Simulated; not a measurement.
# Charge state +1 of V_Mg-V_H in MgH2 (P4_2/mnm), part 3 of 3

How does the lattice of MgH2 (P4_2/mnm) respond to V_Mg-V_H at charge +1, and which states lie at the filling edge? The model is a cell of 72 host atoms with 1 Mg and 1 H taken out.

Plane-wave PAW DFT, PBEsol; relaxation and single points of a defect supercell at fixed charge in a uniform background.

So far. Step 2 (Relaxing the atoms, PBEsol): After 60 cycles the residual stands at 1.6, against 1.2 at cycle 31 and a least value of 0.17. The cap of 60 cycles in the input ended the loop. Step 3 (Relaxation): Among the atoms that came to bonding distance: H34–H15 0.78 Å (from 2.74).

## (4) Single point

Level of this step: plane-wave PAW DFT, PBEsol; single point of a charged defect supercell on the structure relaxed with PBEsol.

Defect states can disperse in a cell of this size, so the energy is taken again at a 2×2×2 shifted mesh, on the relaxed structure. This run also reports how far each state near the gap is spread.

The sampling is now a 2×2×2 shifted mesh.

qp1.point/input.yaml

```yaml
crystal:
  checkpoint: "../qp1.relax_smeared.run"
  host: checkpoint
total_charge: 1
basis:
  ecutwfc: 420
  xc_grid: 2
hamiltonian:
  xc: pbesol
kpoints:
  mp_grid: { grid: [2, 2, 2], shift: [0.5, 0.5, 0.5] }
scf:
  occupations: { method: fermi_dirac, width: 0.01 }
  max_iter: 60
output:
  forces: true
  eigenvalues: true
  charged_corrections:
    epsilon: [4.16, 4.16, 4.21]
    static_epsilon: [11.89, 11.89, 8.5]
    defect_position: [0.576114, 0.576114, 0.666667]
  eigenstates: { localisation: true }
  populations: true
  band_densities: [{ bands: [v1, v1] }, { bands: [c1, c1] }]
  write_density: true
  write_potential: true
  volumetric_format: npy
  elf: true
checkpoint:
  read: "../qp1.relax_smeared.run"
  write: "../qp1.point.run"
  compress: false
  write_wavefunctions: false
  write_every: 100000
```

Started as:

```sh
$ dft run input.yaml --threads 4 --pin off --max-ram 7536MiB --backend cpu --events-out ev --progress --plain --runs-dir out
```

Numbers of over 12 decimals in the logs are rounded to 6 here.

What it wrote:

```text
[...]
crystal.checkpoint: the structure is that of <dir>, a `relax` run, at its step 54: its result, under pbesol at a charge of 1 e; 70 atoms read, 0 with a starting moment; crystal.structure_sha256 for this input is
[...]
Crystal: 70 atoms, lattice volume = 723.489 Å³
Basis set: ecut = 420 eV, 14111 PW (Γ), exchange–correlation on 120×120×128 points (8 copies of the dense FFT grid, shifted against one another)
Bands: 208, of which v1, the nominal top of the filled ones, is band 138 counted from 1 (137 counted from 0)
Symmetry: 1 space group operations
[...]
k-points: 4 of 8 (time reversal used)
[...]
Stability of the state it starts from, as read at its close in the unpolarized treatment: not read negative (Ritz values of 1 − χ₀K, real part plus size of imaginary part, from 0.95 to 1.2, by its mixing steps under no symmetry)
[...]
iter 1 solved again at ethr=7.60e-8 eV; its pass at ethr=3.10e-3 eV (dr2=2.10e-4 eV) is discarded
[...]
SCF iter   4: F=-44726.520941 eV  HF=-44726.520941 eV  |F-HF|=7.37e-9  |Δ(HF+E_count)|=   3.83e-7  Δρ=2.22e-6  dr2=3.05e-8  ethr=3.62e-11  ⟨swp⟩=19.8  Hψ=6015  notcnv=0
SCF 1 converged in 4 iterations: F = -44726.520941 eV  dr2 = 3.05e-8
[...]
SCF converged after 4 iterations
Free energy (F): -44726.520941 eV
[...]
Internal energy: -44726.520941 eV  (E = F + TS)
E sigma→0 (E₀):  -44726.520941 eV
Fermi energy:    3.479460 eV
[...]
--- Forces (eV/Å), atoms counted from 1 ---
  atom   1  Mg    -0.00401661     0.00048762    -0.00314372
  atom   2  Mg    -0.00256468    -0.00111291     0.00205642
  [... 12 atoms left out ...]
  atom  15  H     -0.00190026    -0.01540457    -0.00285064
  [... 12 atoms left out ...]
  atom  28  H      0.00386243     0.00350165    -0.00007736
  [... 5 atoms left out ...]
  atom  34  H      0.00148931     0.00795736     0.00746559
  [... 13 atoms left out ...]
  atom  48  H      0.00168734     0.00981467     0.00361332
  [... 5 atoms left out ...]
  atom  54  H     -0.00669186    -0.00399241    -0.00288934
  [... 4 atoms left out ...]
  atom  59  H     -0.00121902     0.00314918     0.00790598
  [... 1 atom left out ...]
  atom  61  Mg    -0.00363755    -0.00065828     0.00076429
  atom  62  Mg    -0.00003137    -0.00081823    -0.00413984
  [... 4 atoms left out ...]
  atom  67  Mg    -0.00148735     0.00158503    -0.00148710
  [... 2 atoms left out ...]
  atom  70  H      0.00463335    -0.00875071    -0.00617166
  max |Σ_I F_I| component: 3.04e-5 eV/Å
[...]
F Makov-Payne    = n/a  (the rows are of the electrons' constant alone; dft place-levels tells what screens the charge)
[...]
--- Band table (eV) ---
[...]
[... further k-points left out ...]
--- Löwdin populations: 70 sites ---
  site symbol       q [e]
     0     Mg      8.5616
     1     Mg      8.5487
  [... 12 atoms left out ...]
    14      H      0.9530
  [... 12 atoms left out ...]
    27      H      1.6399
  [... 5 atoms left out ...]
    33      H      1.0467
  [... 13 atoms left out ...]
    47      H      1.6431
  [... 5 atoms left out ...]
    53      H      1.6313
  [... 4 atoms left out ...]
    58      H      1.6663
  [... 1 atom left out ...]
    60     Mg      8.5676
    61     Mg      8.5749
  [... 4 atoms left out ...]
    66     Mg      8.5740
  [... 2 atoms left out ...]
    69      H      1.6603
  spilling = 0.007243 (of n_electrons = 276.000000)
--- Band densities, each state counted as filled ---
  window                                       electrons  max residual (eV)  cut levels
  bands: [v1, v1]                               2.000000             1.1e-9           0
  bands: [c1, c1]                               2.000000             4.6e-4           0
```

Wall time 38 s (4 threads of Arm Neoverse V1, shared host); peak memory 2.7 GiB; 2.4 min of CPU time.

Under PBEsol at a 2×2×2 shifted mesh the largest force component on this structure is 0.02 eV/Å.

From eigenstates.tsv, first k-point; energies on the run's zero. The participation number counts the atoms that a state is spread over, of 70; bands count from 0.

```csv
spin,band,energy (eV),occupation,participation,largest share on,share
both,132,1.318,2.00,32.6,H68,0.07
both,133,1.373,2.00,23.9,H58,0.09
both,134,1.509,2.00,16.7,H22,0.16
both,135,1.613,2.00,17.2,H54,0.20
both,136,1.786,2.00,33.9,H54,0.08
both,137,1.952,2.00,6.8,H48,0.31
both,138,5.014,0.00,33.8,Mg13,0.07
both,139,5.496,0.00,63.2,H68,0.03
both,140,5.730,0.00,32.3,Mg67,0.06
both,141,6.171,0.00,52.4,H22,0.04
both,142,6.248,0.00,47.0,H4,0.04
```

Under PBEsol at the first k-point of a 2×2×2 shifted mesh, the highest filled state is spread over 7 of 70 atoms, and the lowest empty one, 3.06 eV above it, is spread over 34 of 70 atoms.

Löwdin populations of the atoms near the centre, and their excess over far atoms of the same element, which can also hold differences between inequivalent host sites (the log counts sites from 0):

```csv
atom,distance from the centre (Å),electrons,excess
H15,1.67,0.953,-0.716
H34,1.94,1.047,-0.622
H28,2.18,1.640,-0.029
H54,2.23,1.631,-0.038
H48,2.24,1.643,-0.026
Mg61,2.82,8.568,0.006
Mg67,2.82,8.574,0.013
Mg62,2.99,8.575,0.014
```

Smooth density of the highest filled band in the ab plane at fractional z = 0.667, through the centre, with atoms of Mg and H within 0.45 Å of it.

Ten steps, logarithmic in the rise over the least value, from '_' (0.00 × 1e-2 Å⁻³) to '@' (4.50 × 1e-2 Å⁻³), each cell a mean:
```
__........__..::----::::::..__....................
..::::......::==++++==::........______..::::::..__
..::::....::==**##**==--........____..--++++==::..
..........::==**%%##==::........____..==****++::..
........::--==++++==::..__......____..--++**==::..
__..::--======----::________________..::----::....
..--==****++--::............____________......____
::==**%%%%++--..::------::..______________________
::==**%%%%++::..--======::..______________________
::==++****--..::--======::..____________......____
..--====--..__::--====--..____........____....____
::..::::..____..::--::..__..::::::::..____........
::........____........__..::--==--::..__..::--::..
..__......____________..::--======--....--++++==--
..__......____________..--==++++==--..--**####**==
::____________________..--======--::..==%%@@@@**==
..__________________....::------::..--++##@@%%**--
..__....::..__________............--==++******==::
__..::====--::______________..--++++++++++==--::__
__..--++**++--..__________..--**%%%%**++--::..____
....--++**++::..____......::++##@@@@##==::__......
....::--==--::______......--++##%%%%**--....::::..
::__..::::::..__________..::==++**++==::__..::::..
::__........____....__..::..::------::..__......--
```
Columns run along a (9.0 Å), rows up along b (9.0 Å). Atoms in or near the plane, at fractional coordinates: Mg at (0.99, 0.01), H at (0.16, 0.16), Mg at (0.00, 0.49), H at (0.33, 0.86), H at (0.15, 0.65), Mg at (0.50, 0.00), H at (0.86, 0.33), H at (0.66, 0.13), H at (0.83, 0.84).

Smooth density of the lowest empty band in the ab plane at fractional z = 0.667, through the centre, with atoms of Mg and H within 0.45 Å of it.

Values in units of 1e-2 Å⁻³, 13 rows by 16 columns, each cell a mean:
```
0.4 0.4 0.4 0.2 0.1 0.0 0.0 0.0 0.0 0.0 0.0 0.1 0.3 1.0 1.3 0.6
0.5 0.2 0.1 0.0 0.1 0.4 0.2 0.1 0.2 0.3 0.4 0.2 0.2 1.5 1.8 1.1
0.3 0.2 0.1 0.0 0.1 0.3 0.2 0.3 0.7 1.2 1.9 1.9 0.9 0.4 0.5 0.5
0.2 0.2 0.2 0.1 0.1 0.1 0.1 0.4 0.9 1.9 3.2 4.0 2.8 0.9 0.1 0.1
0.2 0.2 0.4 0.3 0.2 0.2 0.1 0.2 0.6 1.5 2.6 3.4 2.8 1.3 0.2 0.0
0.1 0.1 0.2 0.4 0.6 0.6 0.4 0.1 0.2 0.7 1.3 1.7 1.5 0.9 0.2 0.0
0.1 0.1 0.4 0.9 1.3 1.3 0.8 0.3 0.1 0.2 0.4 0.7 0.7 0.4 0.1 0.0
0.0 0.1 0.8 2.0 2.8 2.5 1.6 0.7 0.2 0.0 0.1 0.3 0.3 0.3 0.1 0.1
0.1 0.1 1.0 3.1 4.8 4.3 2.6 1.2 0.5 0.1 0.1 0.1 0.2 0.5 0.3 0.1
0.2 0.1 0.4 2.4 4.7 4.6 2.8 1.3 0.6 0.3 0.2 0.1 0.1 0.1 0.1 0.2
0.8 1.1 1.1 0.5 1.7 2.2 1.6 0.9 0.4 0.3 0.4 0.2 0.0 0.0 0.1 0.4
1.2 2.2 2.2 0.5 0.1 0.3 0.3 0.2 0.1 0.1 0.3 0.1 0.0 0.1 0.2 0.4
0.6 1.3 1.2 0.5 0.1 0.0 0.0 0.0 0.0 0.0 0.1 0.1 0.2 0.4 0.4 0.5
```
Columns run along a (9.0 Å), rows up along b (9.0 Å). Atoms in or near the plane, at fractional coordinates: Mg at (0.99, 0.01), H at (0.16, 0.16), Mg at (0.00, 0.49), H at (0.33, 0.86), H at (0.15, 0.65), Mg at (0.50, 0.00), H at (0.86, 0.33), H at (0.66, 0.13), H at (0.83, 0.84).

Electrostatic potential energy in the ab plane at fractional z = 0.667, through the centre, with atoms of Mg and H within 0.45 Å of it. With pseudopotentials it is smooth inside the atoms' cores, unlike the true potential.

Ten even steps from '_' (-47 eV) to '@' (8 eV), each cell a mean:
```
__==##@@@@@@@@@@@@%%##..____==%%@@@@@@@@@@@@##==__
++##%%@@@@@@@@@@@@%%%%**====##%%@@@@@@@@@@@@%%##++
%%%%@@@@@@@@@@##==**%%%%%%%%%%@@@@@@@@@@%%##%%%%%%
@@@@@@@@@@@@@@##::++@@@@@@@@@@@@@@@@@@@@--::%%@@@@
@@@@@@@@@@@@@@%%%%%%@@@@@@@@@@@@@@@@@@@@**++%%@@@@
@@@@@@@@@@@@@@@@@@@@@@@@@@@@@@@@@@@@@@@@@@@@@@@@@@
@@@@@@@@%%@@@@@@@@@@@@@@@@@@@@@@@@@@@@@@@@@@@@@@@@
@@@@%%====%%@@@@@@@@@@@@@@@@@@@@@@@@@@@@@@@@@@@@@@
@@@@%%----@@@@@@@@@@@@@@@@@@@@@@@@@@@@@@@@@@@@@@@@
##%%%%%%%%@@@@@@@@@@@@@@@@@@@@@@@@@@@@@@@@@@@@%%##
::++##@@@@@@@@@@@@@@@@@@@@@@@@@@@@@@@@@@@@@@%%**--
__..**%%@@@@@@@@@@@@@@@@@@@@@@@@@@@@@@@@@@@@%%==__
__..**%%@@@@@@@@@@@@@@@@@@@@@@@@@@@@@@@@@@@@%%==__
--++%%@@@@@@@@@@@@@@@@@@@@@@@@@@@@@@@@@@@@@@%%##==
##%%%%@@@@@@@@@@@@@@@@@@@@@@@@@@@@@@@@@@@@##%%%%%%
@@@@@@@@@@@@@@@@@@@@@@@@@@@@@@@@@@@@@@@@##..++@@@@
@@@@@@@@@@@@@@@@@@@@@@@@@@@@@@@@@@@@@@@@%%++##@@@@
@@@@@@@@@@@@@@@@@@@@@@@@@@@@@@@@@@@@@@@@@@@@@@@@@@
@@@@@@@@%%@@@@@@@@@@@@@@@@@@@@@@@@@@@@@@@@@@@@@@@@
@@@@@@++::##@@@@@@@@@@@@@@@@@@@@**##@@@@@@@@@@@@@@
%%%%%%**--%%@@@@@@@@@@@@%%@@@@%%::==%%@@@@@@@@%%%%
**##%%%%%%@@@@@@@@@@%%######%%%%**##@@@@@@@@%%##**
..==##@@@@@@@@@@@@@@##==..::**%%@@@@@@@@@@@@##==..
__::##%%@@@@@@@@@@%%**..____--%%@@@@@@@@@@%%##::__
```
Columns run along a (9.0 Å; values clipped at the 3rd and 97th percentile), rows up along b (9.0 Å). Atoms in or near the plane, at fractional coordinates: Mg at (0.99, 0.01), H at (0.16, 0.16), Mg at (0.00, 0.49), H at (0.33, 0.86), H at (0.15, 0.65), Mg at (0.50, 0.00), H at (0.86, 0.33), H at (0.66, 0.13), H at (0.83, 0.84).

From the caveats of place-levels on the PBEsol run of this state at a 2×2×2 shifted mesh, each cut to its opening words:

- charge +1: it parts from the run at its places by a charge that spreads by about 2.5 Å along one vector (1.6 Å or more is wide), by its potential at epsilon [4.16, 4.16, [...]
- charge +1: its alignment with the host at atomic sites is doubtful: a part of the defect, H at [0.3478, 0.3478, 0.6667], stands 2.89 Å off the defect's place or the [...]
- charge +1: its alignment with the host at atomic sites is doubtful: the mean over the far sites moves by +0.0538 eV from their farther parts to their nearer, more than [...]
- charge +1: its displacements don't fall off away from the defect: farther atoms stand 0.084 Å off the host's places

## (5) Outcome

| Quantity | Value |
| --- | --- |
| charge | +1 |
| total moment | none, the run has no spin polarisation |
| energy gained in the first finished relaxation of this state as set up | 4.64 eV, from the randomly displaced start |
| largest displacement from the ideal sites | 2.49 Å |
| atoms nearest to the centre | H 1.67, H 1.94, H 2.18, H 2.23, H 2.24, Mg 2.82, Mg 2.82 Å |
| highest filled state at the first k-point | spread over 7 of 70 atoms |
| lowest empty state at the first k-point | 3.06 eV above it, spread over 34 of 70 atoms |

**Reading.** At charge +1 the cell relaxes by 4.64 eV from its start (a figure that depends in part on that start) in its first finished relaxation; after the last one (PBEsol) atoms stand up to 2.49 Å from the ideal sites; at the first k-point the highest filled state is spread over 7 of 70 atoms and the lowest empty one lies 3.06 eV above it. place-levels (PBEsol) holds charge +1 at 0 μB (lowest) and 2 μB (1.97 eV over the lowest), and puts (+1/0) at 2.85 eV (no change of the lowest state) above the valence top, with a gap of 3.47 eV. The energy fell by 4.642 eV from the randomly displaced start; against the sites as typed, H15 ends farthest off, by 2.49 Å, once the mean shift is taken out. Against a neutral run at the same places, place-levels reads the difference in charge as wide (2.50 Å where it is widest against the cell, wide from 1.55 Å); the carrier so read can be that of either run. Fixed occupations did not converge here, and a width of 0.01 eV did. What this leaves open: the images are only 9.0 Å apart; PBEsol makes the gap too small and tends to spread out bound carriers.

[Logs are printed without paths, hosts, clocks, repeated set-up lines and the standing remarks that a program may print on its own settings, such as how far it seeks lower states.]

[Hosts, paths, dates, database ids (printed as entryN), source tags and the programs' standing remarks are cut or masked in the printed files.]

[A defect's name tells the site on which it was built; relaxed atoms can leave that site.]

[For some hosts the program warned that the k-mesh of the response run may be too coarse for force constants and the static dielectric constant; such warnings are not shown here.]
